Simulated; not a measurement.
# Br_O (0) in a 80-atom cell of In2O3 (R-3c)

How does the lattice of In2O3 (R-3c) respond to Br_O at charge 0, and which states lie at the filling edge? The model is a cell of 80 host atoms with 1 O taken out and 1 Br put in.

Calculated with an electronic-structure code; plane-wave PAW DFT, r2SCAN; relaxation and single points of a defect supercell.

## Step 1: The starting structure

The cell holds 80 atoms: 32 In, 47 O and 1 Br. Its edges and angles: a = 11.607 Å, b = 11.607 Å, c = 11.607 Å, α = 56.7°, β = 56.7°, γ = 56.7°. It derives from In2O3 (space group R-3c). Nearest the centre at fractional (0.523, 0.375, 0.727): Br55 at 0.00 Å, In74 at 2.13 Å, In53 at 2.13 Å, In12 at 2.26 Å, In11 at 2.26 Å, O6 at 2.83 Å, O37 at 2.83 Å, O38 at 2.95 Å.

Screening for the image-charge correction: ε∞ = (5.22, 5.22, 4.98), ε0 = (12.14, 12.14, 15.15), computed on the host (DFPT, PBEsol, on the r2SCAN cell), and a cell off the functional's own equilibrium shifts the ionic part.

The cell's shortest repeat is 11.0 Å.

The run is spin-polarised, with the moment locked to 1 μB.

## Step 2: Relaxation, r2SCAN

Random displacements of about 0.05 Å break the site symmetry at the start, so that the relaxation can reach a distorted minimum if there is one. Forces are taken at one point at (¼, ¼, ¼). The electron count is odd, so at least one spin is unpaired; this run locks the moment at 1 μB.

q0_M1.relax/input.yaml reads:

```yaml
crystal:
  lattice:
    - [5.50869548, 3.18044685, 9.70899349]
    - [-5.50869548, 3.18044685, 9.70899349]
    - [0.0, -6.36089361, 9.70899352]
  atoms:
    - { symbol: In, position: [0.32146711, 0.32146711, 0.32146711] }
    - { symbol: In, position: [0.42853289, 0.42853289, 0.42853289] }
    - { symbol: In, position: [0.17853289, 0.17853289, 0.17853289] }
    - { symbol: In, position: [0.07146711, 0.07146711, 0.07146711] }
    - { symbol: O, position: [0.02329444, 0.375, 0.22670556] }
    - { symbol: O, position: [0.375, 0.22670556, 0.02329444] }
    - { symbol: O, position: [0.22670556, 0.02329444, 0.375] }
    - { symbol: O, position: [0.47670556, 0.125, 0.27329444] }
    - { symbol: O, position: [0.27329444, 0.47670556, 0.125] }
    - { symbol: O, position: [0.125, 0.27329444, 0.47670556] }
    - { symbol: In, position: [0.32146711, 0.32146711, 0.82146711] }
    - { symbol: In, position: [0.42853289, 0.42853289, 0.92853289] }
    - { symbol: In, position: [0.17853289, 0.17853289, 0.67853289] }
    - { symbol: In, position: [0.07146711, 0.07146711, 0.57146711] }
    - { symbol: O, position: [0.02329444, 0.375, 0.72670556] }
    - { symbol: O, position: [0.375, 0.22670556, 0.52329444] }
    - { symbol: O, position: [0.22670556, 0.02329444, 0.875] }
    - { symbol: O, position: [0.47670556, 0.125, 0.77329444] }
    - { symbol: O, position: [0.27329444, 0.47670556, 0.625] }
    - { symbol: O, position: [0.125, 0.27329444, 0.97670556] }
    - { symbol: In, position: [0.32146711, 0.82146711, 0.32146711] }
    - { symbol: In, position: [0.42853289, 0.92853289, 0.42853289] }
    - { symbol: In, position: [0.17853289, 0.67853289, 0.17853289] }
    - { symbol: In, position: [0.07146711, 0.57146711, 0.07146711] }
    - { symbol: O, position: [0.02329444, 0.875, 0.22670556] }
    - { symbol: O, position: [0.375, 0.72670556, 0.02329444] }
    - { symbol: O, position: [0.22670556, 0.52329444, 0.375] }
    - { symbol: O, position: [0.47670556, 0.625, 0.27329444] }
    - { symbol: O, position: [0.27329444, 0.97670556, 0.125] }
    - { symbol: O, position: [0.125, 0.77329444, 0.47670556] }
    - { symbol: In, position: [0.32146711, 0.82146711, 0.82146711] }
    - { symbol: In, position: [0.42853289, 0.92853289, 0.92853289] }
    - { symbol: In, position: [0.17853289, 0.67853289, 0.67853289] }
    - { symbol: In, position: [0.07146711, 0.57146711, 0.57146711] }
    - { symbol: O, position: [0.02329444, 0.875, 0.72670556] }
    - { symbol: O, position: [0.375, 0.72670556, 0.52329444] }
    - { symbol: O, position: [0.22670556, 0.52329444, 0.875] }
    - { symbol: O, position: [0.47670556, 0.625, 0.77329444] }
    - { symbol: O, position: [0.27329444, 0.97670556, 0.625] }
    - { symbol: O, position: [0.125, 0.77329444, 0.97670556] }
    - { symbol: In, position: [0.82146711, 0.32146711, 0.32146711] }
    - { symbol: In, position: [0.92853289, 0.42853289, 0.42853289] }
    - { symbol: In, position: [0.67853289, 0.17853289, 0.17853289] }
    - { symbol: In, position: [0.57146711, 0.07146711, 0.07146711] }
    - { symbol: O, position: [0.52329444, 0.375, 0.22670556] }
    - { symbol: O, position: [0.875, 0.22670556, 0.02329444] }
    - { symbol: O, position: [0.72670556, 0.02329444, 0.375] }
    - { symbol: O, position: [0.97670556, 0.125, 0.27329444] }
    - { symbol: O, position: [0.77329444, 0.47670556, 0.125] }
    - { symbol: O, position: [0.625, 0.27329444, 0.47670556] }
    - { symbol: In, position: [0.82146711, 0.32146711, 0.82146711] }
    - { symbol: In, position: [0.92853289, 0.42853289, 0.92853289] }
    - { symbol: In, position: [0.67853289, 0.17853289, 0.67853289] }
    - { symbol: In, position: [0.57146711, 0.07146711, 0.57146711] }
    - { symbol: Br, position: [0.52329444, 0.375, 0.72670556] }
    - { symbol: O, position: [0.875, 0.22670556, 0.52329444] }
    - { symbol: O, position: [0.72670556, 0.02329444, 0.875] }
    - { symbol: O, position: [0.97670556, 0.125, 0.77329444] }
    - { symbol: O, position: [0.77329444, 0.47670556, 0.625] }
    - { symbol: O, position: [0.625, 0.27329444, 0.97670556] }
    - { symbol: In, position: [0.82146711, 0.82146711, 0.32146711] }
    - { symbol: In, position: [0.92853289, 0.92853289, 0.42853289] }
    - { symbol: In, position: [0.67853289, 0.67853289, 0.17853289] }
    - { symbol: In, position: [0.57146711, 0.57146711, 0.07146711] }
    - { symbol: O, position: [0.52329444, 0.875, 0.22670556] }
    - { symbol: O, position: [0.875, 0.72670556, 0.02329444] }
    - { symbol: O, position: [0.72670556, 0.52329444, 0.375] }
    - { symbol: O, position: [0.97670556, 0.625, 0.27329444] }
    - { symbol: O, position: [0.77329444, 0.97670556, 0.125] }
    - { symbol: O, position: [0.625, 0.77329444, 0.47670556] }
    - { symbol: In, position: [0.82146711, 0.82146711, 0.82146711] }
    - { symbol: In, position: [0.92853289, 0.92853289, 0.92853289] }
    - { symbol: In, position: [0.67853289, 0.67853289, 0.67853289] }
    - { symbol: In, position: [0.57146711, 0.57146711, 0.57146711] }
    - { symbol: O, position: [0.52329444, 0.875, 0.72670556] }
    - { symbol: O, position: [0.875, 0.72670556, 0.52329444] }
    - { symbol: O, position: [0.72670556, 0.52329444, 0.875] }
    - { symbol: O, position: [0.97670556, 0.625, 0.77329444] }
    - { symbol: O, position: [0.77329444, 0.97670556, 0.625] }
    - { symbol: O, position: [0.625, 0.77329444, 0.97670556] }
  host:
    repeats: [2, 2, 2]
    atoms:
      - { symbol: In, position: [0.64293421, 0.64293421, 0.64293421] }
      - { symbol: In, position: [0.85706579, 0.85706579, 0.85706579] }
      # ... 8 more atoms of the perfect host
basis:
  ecutwfc: 500
  xc_grid: 2
hamiltonian:
  xc: r2scan
  pseudopotentials: { kind: paw, paw: { folder: soft_1 } }
kpoints:
  mp_grid: { grid: [1, 1, 1], shift: [0.25, 0.25, 0.25] }
magnetization:
  spin_polarized: true
  initial_magnetization: 1
  spin_locking: { lock_magnetization: hard }
scf:
  occupations: { method: fixed }
  max_iter: 100
output:
  forces: true
  charged_corrections:
    epsilon: [5.22, 5.22, 4.98]
    static_epsilon: [12.14, 12.14, 15.15]
    defect_position: [0.523294, 0.375, 0.726706]
relax:
  f_tol: 0.02
  max_steps: 80
  random_displacement: { amplitude: 0.05, seed: 5601 }
checkpoint:
  write: "../q0_M1.relax.run"
  compress: false
  write_wavefunctions: true
  write_every: 100000
```

On the command line:

```bash
$ dft run input.yaml --threads 4 --pin off --max-ram 15073MiB --backend cpu --events-out ev --progress --plain --runs-dir out
```

Numbers of over 12 decimals in the logs are rounded to 6 here.

The program printed:

```text
[... repeated set-up lines and file paths are left out, and long positions are rounded to six places ...]
Warning: This run holds its total moment fixed (magnetization.spin_locking.lock_magnetization: hard) and mixes its density by anderson or broyden (scf.mixing.algorithm, typed or taken by auto). [...]
Engine: dft, x86_64-unknown-linux-gnu
Pseudopotentials: kind: paw
Pseudopotential: In, paw, valence charge 13, recommended cutoff 500 eV (meta_gga), soft_1/In.paw
Pseudopotential: O, paw, valence charge 6, recommended cutoff 500 eV (meta_gga), soft_1/O.paw
Pseudopotential: Br, paw, valence charge 7, recommended cutoff 500 eV (meta_gga), soft_1/Br.paw
Functional definition: r2SCAN
  parameter k0 = 0.174
  parameter k1 = 0.065
  parameter a1 = 4.9479
  exchange = r2scan_x(k0 = k0, k1 = k1, a1 = a1)
  correlation = r2scan_c
Crystal: 80 atoms, lattice volume = 1020.616 Å³
Basis set: ecut = 500 eV, 25859 PW (Γ), exchange–correlation on 180×180×180 points (8 copies of the dense FFT grid, shifted against one another)
Bands: 433, of which v1, the nominal top of the filled ones, is band 353 counted from 1 (352 counted from 0)
Symmetry: 1 space group operations
k-points: 1
Non-local potential: In, projectors of the file, l = 0: 2, l = 1: 2, l = 2: 2, l = 3: 1
Non-local potential: O, projectors of the file, l = 0: 2, l = 1: 2, l = 2: 1
Non-local potential: Br, projectors of the file, l = 0: 2, l = 1: 2, l = 2: 2
PAW form: soft (Blöchl's): semilocal exchange-correlation on the pseudo side does not see the compensation charge
PAW frozen core: In, regenerated for the run's functional (the file was generated under x = pbe(κ = 0.804, μ = 0.219515), c = pbe(β = 0.066725))
PAW frozen core: O, regenerated for the run's functional (the file was generated under x = pbe(κ = 0.804, μ = 0.219515), c = pbe(β = 0.066725))
PAW frozen core: Br, regenerated for the run's functional (the file was generated under x = pbe(κ = 0.804, μ = 0.219515), c = pbe(β = 0.066725))
PAW one-centre angular grid: In, 590 points (default); XC on 160 Gauss nodes
PAW one-centre angular grid: O, 302 points (default); XC on 160 Gauss nodes
PAW one-centre angular grid: Br, 302 points (default); XC on 160 Gauss nodes
Initial density: superposition of atomic densities (chi_scale 0.1, normalization cell, long waves kept (reshape's long-wave potential 0.27 eV rms))
Starting moments: Σ|m| = 1 μB on 80 of 80 sites
Initial wavefunctions: pseudopotential atomic-orbital guess
Functional: x = r2scan, c = r2scan; τ floored in thin density (d = 2e-4 eV/Å³)
SCF iter   1: F=—  HF=-209113.667043 eV  |F-HF|=—  |Δ(HF+E_count)|=         —  Δρ=3.71e-2 (↑3.59e-2 ↓3.71e-2)  dr2=4.02e1  dr2_τ=9.50e-1  dr2_m=3.98e-3  M=1.000 μB ∫|m|=1.016 μB  β_m=1.20  ethr=3.10e-3  ⟨swp⟩=5.0  Hψ=2984  notcnv=0  defer=150
preconditioner: auto → Resta (q_TF=auto, 2.565 Å⁻¹)  ε∞=4.0  [insulator: Δε(μ)=1.809 eV  Ē_g=17.861 eV  n_scr=294 (ndim 8)  ℏωp=30.9 eV  f_vac=0.000  ε∞_Penn≈4.0]
spin=Collinear: Resta preconditioning applied to the charge; magnetization (m = ρ↑ − ρ↓) channel mixes plain (no charge-response kernel on spin).
SCF iter   2: F=—  HF=-209110.719316 eV  |F-HF|=—  |Δ(HF+E_count)|=    2.95e0  Δρ=2.56e-2 (↑2.56e-2 ↓2.55e-2)  dr2=1.90e1  dr2_τ=1.16e-1  dr2_m=3.99e-5  M=1.000 μB ∫|m|=1.062 μB  β_m=1.20  ethr=3.10e-3  ⟨swp⟩=2.0  Hψ=949  notcnv=0  defer=154  κ⁻¹=1.0e0(r=1)
SCF iter   3: F=—  HF=-209108.682960 eV  |F-HF|=—  |Δ(HF+E_count)|=    2.04e0  Δρ=9.34e-3 (↑9.20e-3 ↓9.34e-3)  dr2=2.13e0  dr2_τ=3.14e-2  dr2_m=1.77e-4  M=1.000 μB ∫|m|=1.090 μB  β_m=1.20  ethr=2.70e-3  ⟨swp⟩=3.0  Hψ=1379  notcnv=0  defer=156  κ⁻¹=7.9e-2(r=2)
SCF iter   4: F=—  HF=-209108.483235 eV  |F-HF|=—  |Δ(HF+E_count)|=   2.00e-1  Δρ=4.41e-3 (↑4.41e-3 ↓4.34e-3)  dr2=4.09e-1  dr2_τ=9.48e-3  dr2_m=5.20e-5  M=1.000 μB ∫|m|=1.088 μB  β_m=1.20  ethr=3.02e-4  ⟨swp⟩=3.0  Hψ=1469  notcnv=0  defer=157  κ⁻¹=8.0e-3(r=3)
SCF iter   5: F=—  HF=-209108.568646 eV  |F-HF|=—  |Δ(HF+E_count)|=   8.54e-2  Δρ=1.26e-3 (↑1.26e-3 ↓1.21e-3)  dr2=5.02e-2  dr2_τ=5.40e-4  dr2_m=6.64e-5  M=1.000 μB ∫|m|=1.080 μB  β_m=1.20  ethr=5.80e-5  ⟨swp⟩=2.0  Hψ=1425  notcnv=0  defer=157  κ⁻¹=3.1e-4(r=4)
SCF iter   6: F=—  HF=-209108.590748 eV  |F-HF|=—  |Δ(HF+E_count)|=   2.21e-2  Δρ=6.04e-4 (↑5.10e-4 ↓6.04e-4)  dr2=7.16e-3  dr2_τ=1.04e-4  dr2_m=1.09e-4  M=1.000 μB ∫|m|=1.089 μB  β_m=1.20  ethr=7.12e-6  ⟨swp⟩=2.0  Hψ=1217  notcnv=0  defer=157  κ⁻¹=1.2e-4(r=5)
SCF iter   7: F=—  HF=-209108.592345 eV  |F-HF|=—  |Δ(HF+E_count)|=   1.60e-3  Δρ=2.73e-4 (↑2.69e-4 ↓2.73e-4)  dr2=2.14e-3  dr2_τ=3.39e-5  dr2_m=6.56e-6  M=1.000 μB ∫|m|=1.084 μB  β_m=1.20  ethr=1.02e-6  ⟨swp⟩=1.0  Hψ=866  notcnv=0  defer=157  κ⁻¹=4.2e-5(r=6)
SCF iter   8: F=—  HF=-209108.592018 eV  |F-HF|=—  |Δ(HF+E_count)|=   3.27e-4  Δρ=8.94e-5 (↑8.94e-5 ↓7.03e-5)  dr2=2.31e-4  dr2_τ=4.35e-6  dr2_m=4.41e-6  M=1.000 μB ∫|m|=1.083 μB  β_m=1.20  ethr=3.04e-7  ⟨swp⟩=2.0  Hψ=1291  notcnv=0  defer=157  κ⁻¹=7.6e-6(r=7)
SCF iter   9: F=—  HF=-209108.592181 eV  |F-HF|=—  |Δ(HF+E_count)|=   1.63e-4  Δρ=4.64e-5 (↑4.38e-5 ↓4.64e-5)  dr2=4.68e-5  dr2_τ=1.41e-6  dr2_m=2.14e-7  M=1.000 μB ∫|m|=1.084 μB  β_m=1.20  ethr=3.28e-8  ⟨swp⟩=2.0  Hψ=1336  notcnv=0  defer=157  κ⁻¹=1.7e-6(r=8)
[...]
relax step   2: F+E_penalty+E_count = -209113.77258256 eV  Δ(F+E_penalty+E_count) = -5.180e0 eV  max|allowed force component| = 2.805e0 eV/Å  Δτ_max = 0.1946 Å  (9 SCF iters, dr2 threshold 1.00e-4 eV, accepted)
relax step   3: F+E_penalty+E_count = -209115.42317248 eV  Δ(F+E_penalty+E_count) = -1.651e0 eV  max|allowed force component| = 6.646e-1 eV/Å  Δτ_max = 0.2000 Å  (9 SCF iters, dr2 threshold 1.00e-4 eV, accepted)
relax step   4: F+E_penalty+E_count = -209115.63813179 eV  Δ(F+E_penalty+E_count) = -2.150e-1 eV  max|allowed force component| = 3.211e-2 eV/Å  Δτ_max = 0.0978 Å  (8 SCF iters, dr2 threshold 2.76e-5 eV, accepted)
relax step   5: F+E_penalty+E_count = -209115.63813289 eV  Δ(F+E_penalty+E_count) = -1.097e-6 eV  max|allowed force component| = 3.181e-2 eV/Å  Δτ_max = 0.0000 Å  (5 SCF iters, accepted)
[...]
relax step   6: F+E_penalty+E_count = -209115.63928413 eV  Δ(F+E_penalty+E_count) = -1.151e-3 eV  max|allowed force component| = 2.600e-3 eV/Å  Δτ_max = 0.0063 Å  (8 SCF iters, accepted)
NSCF: frozen V_eff on 1 k-points
the band table was solved once a step of the walk had ended and its energy, with any forces and stress, was formed, with the checks that follow a solve (3356 applications of the Hamiltonian). They found nothing against the state; [...]
iter 1 solved again at ethr=3.49e-12 eV; its pass at ethr=3.10e-3 eV (dr2=2.46e-8 eV) is discarded
SCF iter   1: F=—  HF=-209115.639284 eV  |F-HF|=—  |Δ(HF+E_count)|=         —  Δρ=1.17e-6 (↑1.17e-6 ↓1.13e-6)  dr2=2.46e-8  dr2_τ=5.67e-10  dr2_m=4.92e-10  M=1.000 μB ∫|m|=1.084 μB  β_m=1.20  ethr=3.49e-12  ⟨swp⟩=3.0  Hψ=3109  notcnv=0
SCF iter   2: F=-209115.639284 eV  HF=-209115.639284 eV  |F-HF|=2.77e-8  |Δ(HF+E_count)|=   2.37e-8  Δρ=8.64e-7 (↑8.51e-7 ↓8.64e-7)  dr2=1.56e-8  dr2_τ=3.28e-10  dr2_m=2.74e-11  M=1.000 μB ∫|m|=1.084 μB  ethr=3.49e-12  ⟨swp⟩=2.0  Hψ=1579  notcnv=0
SCF 7 converged in 2 iterations: F = -209115.639284 eV  dr2 = 1.56e-8
NSCF: frozen V_eff on 1 k-points
the band table was solved once a step of the walk had ended and its energy, with any forces and stress, was formed, with the checks that follow a solve (2372 applications of the Hamiltonian). They found nothing against the state; [...]
SCF converged after 2 iterations
Stability not checked: this state was not tested for a lower state beside it, because the mixer in use, unlike msr1, does not test its closes by its own steps (another_mixer; see scf.mixing.algorithm and scf.lower_state_search)
Magnetization: 1.0000 μB (353.0000 up, 352.0000 down)
Absolute magnetization: 1.0533 μB (∫|ρ↑−ρ↓|, with the PAW one-centre terms)
Spin contamination: 0.0001 ħ² per cell (⟨S²⟩ above its minimum at these occupations)
Per-site moments (μB) at R_I (Å): [(0.00383165, 0.874467), (0.00478325, 0.878364), (0.003581, 0.866736), [... 77 left out ...]
Free energy (F): -209115.639284 eV
Harris-Foulkes:  -209115.639284 eV  (|F-HF|=2.77e-8)
Internal energy: -209115.639284 eV  (E = F + TS)
E sigma→0 (E₀):  -209115.639284 eV
Fermi energy:    10.916610 (↑ 10.916610, ↓ 8.691340) eV
--- Per-component energies (eV) ---
  E_band       = -85.393459
  E_kinetic    = 15194.549061
  E_local      = -45055.511266  (includes V_loc(G=0)·N_el)
  E_nonlocal   = 13061.989203
  E_hartree    = 17811.148428
  E_xc         = -7689.332690
  E_vxc        = -7882.695773  (∫ρ·V_xc dr)
  E_paw        = -145784.961361  (= ΣΔE_a)
  E_vpaw       = -11531.299169  (= ΣTr[D̂ρ^β])
  E_aug_tail   = 0.009110  (compensation charges beyond the density's cutoff)
  E_vtau       = 505.269066  (kinetic-family band-sum trace: ∫τ·v_τ [+ j·A + Jᵃ·Aᵃ] dr)
  E_ewald      = -56682.767931
  E_core_change = 29.238160  (= ΣΔE_core)
  E_smearing   = -0.000000  (= −TS)
  E_closure    = -0.000000  (closes the sum)
  Σ components = -209115.639284   (vs F -209115.639284, Δ=0.00e0)
--- Forces (eV/Å), atoms counted from 1 ---
  atom   1  In    -0.00028307     0.00083109     0.00012293
  atom   2  In    -0.00049283     0.00105919    -0.00232633
  [... 3 atoms left out ...]
  atom   6  O     -0.00012470     0.00106301     0.00189095
  [... 4 atoms left out ...]
  atom  11  In    -0.00030497    -0.00072367     0.00022970
  atom  12  In    -0.00049648    -0.00064219     0.00020345
  [... 5 atoms left out ...]
  atom  18  O     -0.00071612     0.00115216     0.00129227
  [... 18 atoms left out ...]
  atom  37  O      0.00084406     0.00100994    -0.00084870
  atom  38  O      0.00112336    -0.00007783    -0.00150002
  [... 14 atoms left out ...]
  atom  53  In    -0.00151353    -0.00258278    -0.00141376
  [... 1 atom left out ...]
  atom  55  Br     0.00149720     0.00187623     0.00021720
  [... 3 atoms left out ...]
  atom  59  O      0.00092009     0.00031032     0.00022152
  [... 14 atoms left out ...]
  atom  74  In    -0.00132287    -0.00157082     0.00108851
  [... 6 atoms left out ...]
  max |Σ_I F_I| component: 8.14e-4 eV/Å
--- Band table (eV) ---
  k-point 0 ↑: bands = ["-9.8580", "-9.6275", "-9.5873", "-9.5632", [... 425 left out ...] "19.8904", "19.9687", "19.9891", "20.0142"]
  k-point 0 ↓: bands = ["-9.8424", "-9.6111", "-9.5718", "-9.5466", [... 425 left out ...] "19.9219", "20.0004", "20.0203", "20.0455"]
--- Relaxed structure (6 steps of the walk, 6 accepted, 0 SCFs on fresh bases) ---
  F+E_penalty+E_count = -209115.63928413 eV   max|allowed force component| = 2.600e-3 eV/Å
  atoms:
    - { symbol: In, position: [0.318921, 0.323111, 0.327340] }
    - { symbol: In, position: [0.432626, 0.424070, 0.431851] }
    [... 3 atoms left out ...]
    - { symbol: O, position: [0.372486, 0.229636, 0.020916] }
    [... 4 atoms left out ...]
    - { symbol: In, position: [0.306830, 0.309309, 0.831738] }
    - { symbol: In, position: [0.418778, 0.439698, 0.943651] }
    [... 5 atoms left out ...]
    - { symbol: O, position: [0.479094, 0.120794, 0.771246] }
    [... 18 atoms left out ...]
    - { symbol: O, position: [0.229575, 0.519368, 0.878032] }
    - { symbol: O, position: [0.479268, 0.628228, 0.771430] }
    [... 14 atoms left out ...]
    - { symbol: In, position: [0.708916, 0.133737, 0.667395] }
    [... 1 atom left out ...]
    - { symbol: Br, position: [0.545957, 0.374528, 0.704502] }
    [... 3 atoms left out ...]
    - { symbol: O, position: [0.777282, 0.488995, 0.617197] }
    [... 14 atoms left out ...]
    - { symbol: In, position: [0.583110, 0.615292, 0.541625] }
    [... 6 atoms left out ...]
```

The job ended after 4.1 min (4 threads of Intel Xeon 6975P-C (Granite Rapids), shared host; peak memory 6.7 GiB; 16 min of CPU time).

Relaxation path:

```
step  energy less that of the first step (eV)  largest force component (eV/Å)
   1                                   0.0000                          9.0618
   2                                  -5.1804                          2.8049
   3                                  -6.8310                          0.6646
   4                                  -7.0459                          0.0321
   5                                  -7.0459                          0.0318
   6                                  -7.0471                          0.0026
```

The atoms that moved most (Å, from the sites as typed, ahead of the random displacement, the mean shift of all atoms taken out):

```
atom      dx      dy      dz  length
In53   0.408   0.024  -0.248   0.478
In74  -0.183   0.365   0.249   0.478
 O79   0.182  -0.124  -0.196   0.295
 O70  -0.199   0.095   0.196   0.295
Br55   0.121   0.211   0.000   0.243
In11  -0.020  -0.152  -0.161   0.222
In12  -0.121  -0.093   0.160   0.221
In22  -0.140   0.067   0.026   0.158
```

The largest force component ends at 0.0026 eV/Å, within the tolerance of 0.02 eV/Å. The energy fell by 7.05 eV, counted from the randomly displaced start.

Neighbours of Br55 at the end:

```
atom  distance (Å)
In74         2.488
In53         2.488
In11         2.652
In12         2.652
 O37         3.029
  O6         3.029
 O18         3.036
 O38         3.037
 O50         3.074
 O59         3.074
```

(Part 1 of 2 ends here.)

[Logs are printed without paths, hosts, clocks, repeated set-up lines and the standing remarks that a program may print on its own settings, such as how far it seeks lower states.]

[Hosts, paths, dates, database ids (printed as entryN), source tags and the programs' standing remarks are cut or masked in the printed files.]

[A defect's name tells the site on which it was built; relaxed atoms can leave that site.]

[For some hosts the program warned that the k-mesh of the response run may be too coarse for force constants and the static dielectric constant; such warnings are not shown here.]
